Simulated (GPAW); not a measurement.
# Cost against accuracy in the optics of LiCaF3

Settings are changed, step by step, from a base run on LiCaF3.

Calculated with GPAW 26.7.0; DFT, RPBE, plane-wave PAW (GPAW data sets), scalar-relativistic, RPA, optical limit.

Most raw output is cut from this account.

**1. The structure**

The structure is cubic, space group Pm-3m (No. 221). The conventional cell has a = 3.761 Å, b = 3.761 Å, c = 3.761 Å, α = 90.00°, β = 90.00°, γ = 90.00°. Ca has 12 F at 2.66 Å nearest. F has 2 Li at 1.88 Å and 4 Ca at 2.66 Å nearest. Nearest to Li lie 6 F at 1.88 Å. Farther neighbours and most contacts between anions are not listed.

**2. Ground state**

The self-consistent density comes first; it also tells whether there is a gap, which decides the occupations and the need for a Drude term.

This step: DFT, RPBE, plane-wave PAW (GPAW data sets), scalar-relativistic, ground state (GPAW 26.7.0).

Input file gs.py:

```python
from ase import Atoms
from ase.dft.bandgap import bandgap
from gpaw import GPAW, PW, FermiDirac

atoms = Atoms(['Ca', 'F', 'F', 'F', 'Li'],
              cell=[[3.76124400, 0.00000000, 0.00000000],
                    [0.00000000, 3.76124400, 0.00000000],
                    [0.00000000, 0.00000000, 3.76124400]],
              scaled_positions=[[0.00000000, 0.00000000, 0.00000000],
                                [0.50000000, 0.00000000, 0.50000000],
                                [0.50000000, 0.50000000, 0.00000000],
                                [0.00000000, 0.50000000, 0.50000000],
                                [0.50000000, 0.50000000, 0.50000000]],
              pbc=[True, True, True])
atoms.calc = GPAW(mode=PW(500), xc='RPBE', kpts={'size': (6, 6, 6), 'gamma': True},
                  occupations=FermiDirac(0.05), maxiter=150, txt='gs.txt')
print('energy (eV)', atoms.get_potential_energy())
print('Fermi level (eV)', atoms.calc.get_fermi_level())
print('valence electrons', atoms.calc.get_number_of_electrons())
print('gap (eV)', bandgap(atoms.calc, output=None)[0])
print('direct gap (eV)', bandgap(atoms.calc, direct=True, output=None)[0])
atoms.calc.write('gs.gpw')
```

Run with:

```bash
> OMP_NUM_THREADS=1 python gs.py
```

Run time: 9.1 s. Hardware: 1 thread of Arm Neoverse V1, shared host; peak memory 0.17 GiB.

Numbers from this step:

- energy: -24.27 eV
- Fermi energy: 4.411 eV
- gap on the k-mesh: 6.801 eV
- direct gap on the mesh: 6.980 eV
- electrons: 32

There is a gap, 6.80 eV on this mesh (points off the mesh can give less), so no carriers' term is needed.

**3. Bands for the response**

At the fixed density, many empty bands are solved on the mesh of the response, since the spectrum sums over them.

This step: DFT, RPBE, plane-wave PAW (GPAW data sets), scalar-relativistic, bands at fixed density (GPAW 26.7.0).

Input file nscf.py:

```python
from ase.dft.bandgap import bandgap
from gpaw import GPAW, FermiDirac

calc = GPAW('gs.gpw').fixed_density(kpts={'size': (8, 8, 8), 'gamma': True}, nbands=42, convergence={'bands': 36},
                                    occupations=FermiDirac(0.001), txt='nscf.txt')
print('gap (eV)', bandgap(calc, output=None)[0])
print('direct gap (eV)', bandgap(calc, direct=True, output=None)[0])
print('top band over the Fermi level (eV)', min(calc.get_eigenvalues(kpt=k)[35] for k in range(len(calc.get_ibz_k_points()))) - calc.get_fermi_level())
calc.write('full.gpw', mode='all')
```

Run with:

```bash
> OMP_NUM_THREADS=1 python nscf.py
```

Run time: 30 s. Hardware: 1 thread; peak memory 0.21 GiB.

This step gave:

| Quantity | Value |
| --- | --- |
| gap on the k-mesh | 6.545 eV |
| direct gap on the mesh | 6.650 eV |

**4. Dielectric function, RPA**

Transitions between filled and empty bands, summed over the zone, give the optical response, so mesh, band count and broadening shape it.

The induced potential is part of this response.

This step: DFT, RPBE, plane-wave PAW (GPAW data sets), scalar-relativistic, RPA, optical limit (GPAW 26.7.0).

Input file df.py:

```python
from gpaw.response.df import DielectricFunction

df = DielectricFunction('full.gpw', frequencies={'type': 'nonlinear', 'domega0': 0.03, 'omega2': 8},
                        ecut=50,
                        eta=0.05,
                        nbands=36,
                        txt='df.txt')
for direction in ['x']:
    df.get_dielectric_function(xc='RPA', direction=direction, filename=f'df_{direction}.csv')
```

Run with:

```bash
> OMP_NUM_THREADS=1 python df.py
```

It took 5.6 s on 1 thread; peak memory 0.25 GiB.

Read-outs, printed or worked out from the files:

- electronic dielectric constant ε∞, mean over x, y and z (by symmetry where fewer were run): 2.228
- centre of weight of the strongest loss peak in the window: 11.23 eV

The Im ε, E ∥ x has structure finer than the step of the table below, so its rows give means over 0.5 eV, whole bins alone (the curve runs from 0 to 15.0 eV). Peaks (eV: height): 8.21: 4.67, 9.28: 2.62, 10.10: 2.35, 14.49: 0.986.

Sum at mesh points, not converged in k; values under the direct gap are tails of Lorentzian lines. Im ε, E ∥ x against photon energy; means over each step:

photon energy (eV), Im ε, E ∥ x and a bar:
```
      0.5       0.00 
      1.0       0.00 
      1.5       0.00 
      2.0       0.00 
      2.5       0.00 
      3.0       0.00 
      3.5       0.00 
      4.0       0.01 
      4.5       0.01 
      5.0       0.01 
      5.5       0.01 
      6.0       0.02 
      6.5       0.04 
      7.0       0.12 #
      7.5       1.02 ##########
      8.0       3.14 ##############################
      8.5       2.90 ############################
      9.0       2.36 ######################
      9.5       1.99 ###################
     10.0       2.10 ####################
     10.5       1.90 ##################
     11.0       1.27 ############
     11.5       0.53 #####
     12.0       0.66 ######
     12.5       0.60 ######
     13.0       0.49 #####
     13.5       0.61 ######
     14.0       0.78 #######
     14.5       0.91 #########
```

**5. Coarser mesh, 6×6×6**

The spectrum is a sum over the zone, so the mesh is the first thing to converge.

This step: DFT, RPBE, plane-wave PAW (GPAW data sets), scalar-relativistic, bands at fixed density (GPAW 26.7.0).

nscf.py, as its differences from that of step 3:

```diff
@@ -3,3 +3,3 @@
 
-calc = GPAW('gs.gpw').fixed_density(kpts={'size': (8, 8, 8), 'gamma': True}, nbands=42, convergence={'bands': 36},
+calc = GPAW('gs.gpw').fixed_density(kpts={'size': (6, 6, 6), 'gamma': True}, nbands=42, convergence={'bands': 36},
                                     occupations=FermiDirac(0.001), txt='nscf.txt')
```

Run with:

```bash
> OMP_NUM_THREADS=1 python nscf.py
```

Run time: 18 s. Hardware: 1 thread; peak memory 0.19 GiB.

Against step 3 (now k-mesh 6×6×6), the gap on the k-mesh stays at 6.54 eV.

**6. Dielectric function on the coarser mesh, 6×6×6**

This step: DFT, RPBE, plane-wave PAW (GPAW data sets), scalar-relativistic, RPA, optical limit (GPAW 26.7.0).

df.py is that of step 4.

Run with:

```bash
> OMP_NUM_THREADS=1 python df.py
```

Run time: 4 s. Hardware: 1 thread; peak memory 0.25 GiB.

Numbers from this step:

```
centre of weight of the strongest loss peak in the window : 11.09 eV
```

The sum runs over mesh points 0.28 Å⁻¹ apart with no interpolation, so peaks are partly noise of the mesh and static values carry its error.

The Im ε has structure finer than the step of the table below, so its rows give means over 0.5 eV, whole bins alone (the curve runs from 0 to 15.0 eV). Peaks (eV: height): base run 8.21: 4.67, 9.28: 2.62, 10.10: 2.35, 14.49: 0.986; dielectric function on the coarser mesh, 6×6×6 8.15: 4.28, 8.45: 3.74, 10.31: 3.12, 12.10: 0.986.

The runs together. The Im ε by photon energy; means over each step:

```csv
photon energy (eV),base run,"dielectric function on the coarser mesh, 6×6×6"
0.5,4.7e-4,4.7e-4
1.0,9.7e-4,9.7e-4
1.5,0.00149,0.00149
2.0,0.00208,0.00208
2.5,0.00275,0.00275
3.0,0.00355,0.00355
3.5,0.00454,0.00454
4.0,0.00581,0.00581
4.5,0.00753,0.00753
5.0,0.0100,0.0100
5.5,0.0138,0.0138
6.0,0.0205,0.0206
6.5,0.0363,0.0373
7.0,0.120,0.152
7.5,1.02,0.803
8.0,3.14,3.40
8.5,2.90,2.87
9.0,2.36,2.27
9.5,1.99,1.93
10.0,2.10,2.23
10.5,1.90,1.94
11.0,1.27,1.11
11.5,0.535,0.563
12.0,0.660,0.739
12.5,0.603,0.619
13.0,0.487,0.586
13.5,0.613,0.409
14.0,0.776,0.713
14.5,0.912,0.942
```

ε∞ stays at 2.23 and the centre of weight of the strongest loss peak goes from 11.2 to 11.1 eV, in 61 % of the base run's time with the bands' step included (this step alone took 4 s, against 5.6 s).

**7. Summary of results**

```yaml
electronic_dielectric_constant_eps_infinity_mean_over_x_y_and_z_by_symmetry_where_fewer_were_run_rpa: 2.23
centre_of_weight_of_the_strongest_loss_peak_in_the_window_first_axis: 11.2 eV
```

What this shows: ε∞ changes by under 1 % in “dielectric function on the coarser mesh, 6×6×6”. On the mesh the gap is 6.54 eV and the least direct gap 6.65 eV, so on this mesh the band edges lie at different points. Excitons and phonon-assisted transitions are missing; RPBE gaps are as a rule too small, which pulls the onset down and ε∞ up. In this version of GPAW the matrix elements of the optical limit are incomplete, which can lower ε − 1 by up to a tenth where first-row anions or d states rule, and shift it by more in d metals. In the base run the sum runs over mesh points 0.21 Å⁻¹ apart with no interpolation, so peaks are partly noise of the mesh and static values carry its error.

[Machine, clock and banner lines and Python warnings are left out of the logs.]

[Logs are printed without paths, hosts, clocks, repeated set-up lines and the standing remarks that a program may print on its own settings, such as how far it seeks lower states.]

[Hosts, paths, dates, database ids (printed as entryN), source tags and the programs' standing remarks are cut or masked in the printed files.]
